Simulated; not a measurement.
# G0W0 on several functionals: Bi2Te2Pb2S3 (P-3m1), part 2 of 2

How much of the starting functional survives in the G0W0 gap of Bi2Te2Pb2S3 (P-3m1)?

G0W0 on several functionals, plane waves, PAW. Known limits of the many-body steps: not at the basis limit; model gap, bands may invert with spin-orbit coupling; no spin-orbit coupling; coarse k mesh.

So far. Step 2 (G0W0 on PBE): The gap on the mesh goes from 0.38 eV to 0.56 eV, a correction of +0.18 eV. Between the two edge states, bare exchange in place of the xc potential would open the gap by 3.80 eV, and correlation takes back 3.62 eV.

In doubt: masses and optical values from hybrid runs of this build are listed as unsure (steps 3, 4), which bears on the screening that GW takes from such a start.

### 3. G0W0 on HSE06

The same correction from a different start measures what one shot leaves open.

This step: G0W0 on HSE06, plane waves, PAW.

input.yaml reads:

```yaml
crystal:
  lattice:
    - [4.25788, 0.0, 0.0]
    - [-2.12894, 3.6874322463, 0.0]
    - [0.0, 0.0, 16.9431]
  atoms:
    - { symbol: Bi, position: [0.0, 0.0, 0.19477] }
    - { symbol: Bi, position: [0.0, 0.0, 0.80523] }
    - { symbol: Te, position: [0.3333333333, 0.6666666667, 0.9106] }
    - { symbol: Te, position: [0.6666666667, 0.3333333333, 0.0894] }
    - { symbol: Pb, position: [0.3333333333, 0.6666666667, 0.60123] }
    - { symbol: Pb, position: [0.6666666667, 0.3333333333, 0.39877] }
    - { symbol: S, position: [0.3333333333, 0.6666666667, 0.29817] }
    - { symbol: S, position: [0.6666666667, 0.3333333333, 0.70183] }
    - { symbol: S, position: [0.0, 0.0, 0.5] }
kpoints:
  mp_grid: { grid: [6, 6, 2] }
hamiltonian:
  xc: hse06
scf:
  occupations: { method: fixed }
gw:
  n_empty_bands: 369
  ecut_chi: 72
  qp_bands: [v3, c3]
  qp_kpoints: band_edges
  screening: { model: contour_deformation }
```

Run with:

```bash
$ dft run input.yaml --threads 3 --pin off --max-ram 64512MiB --backend cuda --events-out ev --progress --plain --runs-dir out --devices 1 --max-vram 24GiB  # rebuilt from the run's record
```

Numbers of over 12 decimals in the logs are rounded to 6 here.

Log:

```text
GPUs: using 1 of 1 available (devices: 1).
[...]
davidson cushion auto → on  (no smearing: the cushion is to keep the highest requested band from converging to the state above it; pin scf.eigensolver.cushion to override)
[...]
GPU FFT provider: cuFFT
GPU libraries: cuBLAS 13.8.2, cuFFT 12.4.0, cuSOLVER 12.3.4
Crystal: 9 atoms, lattice volume = 266.018 Å³
Basis set: ecut = 420 eV, 5175 PW (Γ)
Bands: 65, of which v1, the nominal top of the filled ones, is band 54 counted from 1 (53 counted from 0)
Symmetry: 12 space group operations
[...]
k-points: 14 of 72
[...]
GPU buffer pool allocated for 108000 grid points (all kernels)
[...]
SCF iter   1: F=—  HF=-65275.652432 eV  |F-HF|=—  |Δ(HF+E_count)|=         —  Δρ=1.01e-3  dr2=3.62e-3  ethr=1.77e-3  ⟨swp⟩=9.7  Hψ=3949  notcnv=0
[...]
SCF iter   6: F=-65275.657232 eV  HF=-65275.657223 eV  |F-HF|=8.32e-6  |Δ(HF+E_count)|=   3.71e-5  Δρ=7.42e-5  dr2=1.08e-5  ethr=9.90e-9  ⟨swp⟩=3.7  Hψ=4287  notcnv=0
SCF 1 stopped early in 6 iterations: F = -65275.657232 eV  dr2 = 1.08e-5
[...]
GPU FFT provider: cuFFT
GPU libraries: cuBLAS 13.8.2, cuFFT 12.4.0, cuSOLVER 12.3.4
[...]
GPU buffer pool allocated for 108000 grid points (all kernels)
[...]
Frozen-core exchange: fock
[...]
Internal energy: -65300.621393 eV  (E = F + TS)
E sigma→0 (E₀):  -65300.621393 eV
Fermi energy:    8.021735 eV
[...]
--- Band table (eV; the first three rows and the last of 14) ---
  k-point 0: bands = [... 50 lower, 7.0496, 7.0496, 7.1059, 8.0217, 8.8158, 9.7280, 9.9230, 9.9230, ... 1 higher]
  k-point 1: bands = [... 50 lower, 7.0405, 7.0405, 7.4279, 7.7477, 9.1441, 9.4431, 10.0607, 10.0607, ... 1 higher]
  k-point 2: bands = [... 50 lower, 6.9026, 6.9142, 6.9959, 7.6177, 9.6010, 9.9812, 10.3735, 10.6311, ... 1 higher]
  k-point 13: bands = [... 50 lower, 6.5605, 6.6286, 6.7182, 6.7182, 10.4659, 10.4659, 10.9251, 11.2409, ... 1 higher]
  guard bands above this table: 6 of the run's 65 bands. The solve was not asked for them (output.publish_guard_bands: true or output.eigenvalues: true publishes all)
[...]
0    52      7.0496   -15.6242     1.2671   -14.4498  0.7712     7.1422     7.1423  root
     0    53      7.1059   -16.2300     1.1379   -15.2401  0.7721     7.2535     7.2539  root
     0    54      8.0217   -15.8981     0.7097   -15.3220  0.7819     8.1551     8.1553  root
     0    55      8.8158    -8.5948    -2.9992   -11.6762  0.8020     8.8980     8.8979  root
     0    56      9.7280    -9.6283    -3.0536   -12.8192  0.7893     9.8655     9.8652  root
     0    57      9.9230    -9.3782    -3.0300   -12.5720  0.7903    10.0872    10.0869  root
     1    52      7.0405   -15.5756     1.2547   -14.4117  0.7714     7.1312     7.1313  root
     1    53      7.4279   -16.6321     0.9467   -15.8694  0.7772     7.6115     7.6119  root
[...]
12    54      7.0666   -16.5107     1.4421   -15.2492  0.7664     7.2467     7.2472  root
    12    55     10.1764    -8.9001    -3.2209   -12.2447  0.7904    10.3002    10.2999  root
    12    56     10.1764    -8.9001    -3.2209   -12.2447  0.7904    10.3002    10.2999  root
    12    57     10.5548    -8.6056    -3.3377   -12.0628  0.7905    10.6745    10.6743  root
[key lines of the parts left out:]
Free energy (F): -65300.621393 eV
```

Run time: 72 s. Hardware: 1 × NVIDIA H100 80GB HBM3 (shared by 3 runs) with 3 threads of AMD EPYC 7R13 (Zen 3), shared host; peak memory 3.4 GiB; 2 min of CPU time.

This step gave:

| Quantity | Value |
| --- | --- |
| bands summed | 423 |
| RPA ε∞ on this mesh (eigenvalues) | 12.09, 13.35, 13.35 |
| plane waves in the screening matrix | 341 |
| q-points in the mesh | 72 |
| G0W0 gap on the mesh | 0.7426 eV |
| k of the valence top | 0, 0, 0 |
| k of the conduction bottom | 0, 0, 0 |
| starting gap on the mesh | 0.7941 eV |
| Z at the valence top | 0.7819 |
| Z at the conduction bottom | 0.8020 |
| least direct G0W0 gap on the computed points | 0.7426 eV |

Against the run with 6×6×2 mesh, 369 empty bands, screening to 72 eV on PBE, the gap moves by +0.18 eV, while the start moved by +0.41 eV.

### 4. G0W0 on PBE0

This step: G0W0 on PBE0, plane waves, PAW.

input.yaml: that of step 3 with these lines changed.

```diff
@@ -18,3 +18,3 @@
 hamiltonian:
-  xc: hse06
+  xc: pbe0
 scf:
```

Log:

```text
GPUs: using 1 of 1 available (devices: 1).
[...]
GPU FFT provider: cuFFT
GPU libraries: cuBLAS 13.8.2, cuFFT 12.4.0, cuSOLVER 12.3.4
Crystal: 9 atoms, lattice volume = 266.018 Å³
Basis set: ecut = 420 eV, 5175 PW (Γ)
Bands: 65, of which v1, the nominal top of the filled ones, is band 54 counted from 1 (53 counted from 0)
Symmetry: 12 space group operations
[...]
k-points: 14 of 72
[...]
1    52      6.7284   -15.6077     1.2051   -14.7261  0.7894     7.0508     7.0520  root
     1    53      7.1455   -16.7587     0.9378   -16.2360  0.7935     7.5591     7.5606  root
[...]
12    54      6.7504   -16.5367     1.3822   -15.5772  0.7840     7.1714     7.1733  root
    12    55     10.4890    -8.8611    -3.1475   -11.9082  0.8063    10.3887    10.3885  root
    12    56     10.4890    -8.8611    -3.1475   -11.9082  0.8063    10.3887    10.3885  root
    12    57     10.8728    -8.5685    -3.2566   -11.7220  0.8066    10.7699    10.7697  root
[key lines of the parts left out:]
Free energy (F): -65287.143001 eV
Fermi energy:    7.752572 eV
```

The job ended after 74 s (1 × NVIDIA H100 80GB HBM3 (shared by 3 runs) with 3 threads; peak memory 3.4 GiB; 1.9 min of CPU time).

Numbers from this step:

```
bands summed                                 : 423
RPA ε∞ on this mesh (eigenvalues)            : 9.697, 11.07, 11.07
plane waves in the screening matrix          : 341
G0W0 gap on the mesh                         : 0.8747 eV
k of the valence top                         : 0, 0, 0
k of the conduction bottom                   : 0, 0, 0
starting gap on the mesh                     : 1.333 eV
least direct G0W0 gap on the computed points : 0.8747 eV
```

Against the run with 6×6×2 mesh, 369 empty bands, screening to 72 eV on HSE06, the gap moves by +0.13 eV, while the start moved by +0.54 eV.

### 5. The starts together

All on the 6×6×2 mesh with 369 empty bands and screening to 72 eV. Times are wall times on 1 × NVIDIA H100 80GB HBM3 (shared by 3 runs) with 3 threads of AMD EPYC 7R13 (Zen 3), shared host, good to a factor of about two.

| start | starting gap (eV) | shift (eV) | G0W0 gap (eV) | RPA ε∞ (harmonic mean) | Z (valence, conduction) | time |
| --- | --- | --- | --- | --- | --- | --- |
| PBE | 0.38 | +0.18 | 0.56 | 19.36 | 0.75, 0.78 | 22 s |
| HSE06 | 0.79 | −0.05 | 0.74 | 12.90 | 0.78, 0.80 | 72 s |
| PBE0 | 1.33 | −0.46 | 0.87 | 10.57 | 0.80, 0.82 | 74 s |

How the two edges are built up, in eV (the quasiparticle level is the starting level plus Σx plus Σc less Vxc):

| run | edge | start | Σx | Σc | Vxc | Z | QP |
| --- | --- | --- | --- | --- | --- | --- | --- |
| PBE | valence top | 8.31 | -15.83 | 0.69 | -15.07 | 0.75 | 8.24 |
| PBE | conduction bottom | 8.69 | -8.88 | -2.93 | -11.92 | 0.78 | 8.80 |
| HSE06 | valence top | 8.02 | -15.90 | 0.71 | -15.32 | 0.78 | 8.16 |
| HSE06 | conduction bottom | 8.82 | -8.59 | -3.00 | -11.68 | 0.80 | 8.90 |
| PBE0 | valence top | 7.75 | -15.95 | 0.70 | -15.60 | 0.80 | 8.10 |
| PBE0 | conduction bottom | 9.09 | -8.56 | -2.96 | -11.41 | 0.82 | 8.97 |

For a hybrid start, Vxc holds its share of exact exchange.

### 6. Results

| Item | Value |
| --- | --- |
| G0W0@PBE | 0.56 eV (start 0.38 eV) |
| G0W0@HSE06 | 0.74 eV (start 0.79 eV) |
| G0W0@PBE0 | 0.87 eV (start 1.33 eV) |
| known limits | not at the basis limit; model gap, bands may invert with spin-orbit coupling; no spin-orbit coupling; coarse k mesh |

What this shows: The starting gaps span 0.95 eV and the G0W0 gaps 0.31 eV. Between PBE and PBE0, 0.31 eV of the 0.95 eV survives, 33 %. On PBE0 the correction is negative: that start lies above its own G0W0 value. The smallest correction, −0.05 eV, is on HSE06, the start nearest to reproducing itself. Bands and cutoff are finite, so the gap is not at the basis limit. The miss can reach some tenths of an eV and take either sign; the mesh is an error of its own. The 6×6×2 mesh is coarse for this cell (its supercell is 26 Å along the shortest edge). The RPA ε∞ on it, from the PBE start, is 18.29 and 21.93; such meshes misread the long-range screening, most where the gap is narrow. The program warns that the mesh is coarse for exact exchange, which bears on the hybrid start's gap. Where an edge is built on 6p states of lead, bismuth or thallium, scalar-relativistic gaps usually stand too wide, by a few tenths to over one eV. With atoms this heavy and so narrow a gap, spin-orbit coupling can invert the bands. These scalar-relativistic gaps are then model values, not to be set against experiment, and a spin-orbit change taken from DFT can't simply be added.

[Paths, hosts, dates, memory and timing lines, banners, echoed tables and standing remarks are left out of the program output.]

[Logs are printed without paths, hosts, clocks, repeated set-up lines and the standing remarks that a program may print on its own settings, such as how far it seeks lower states.]

[Runs of the session that timed out or met a known fault of the program may be left out.]

[Cells called generated may have been cut or substituted from an entry of the Crystallography Open Database or the Materials Project.]

[Hosts, paths, dates, database ids (printed as entryN), source tags and the programs' standing remarks are cut or masked in the printed files.]
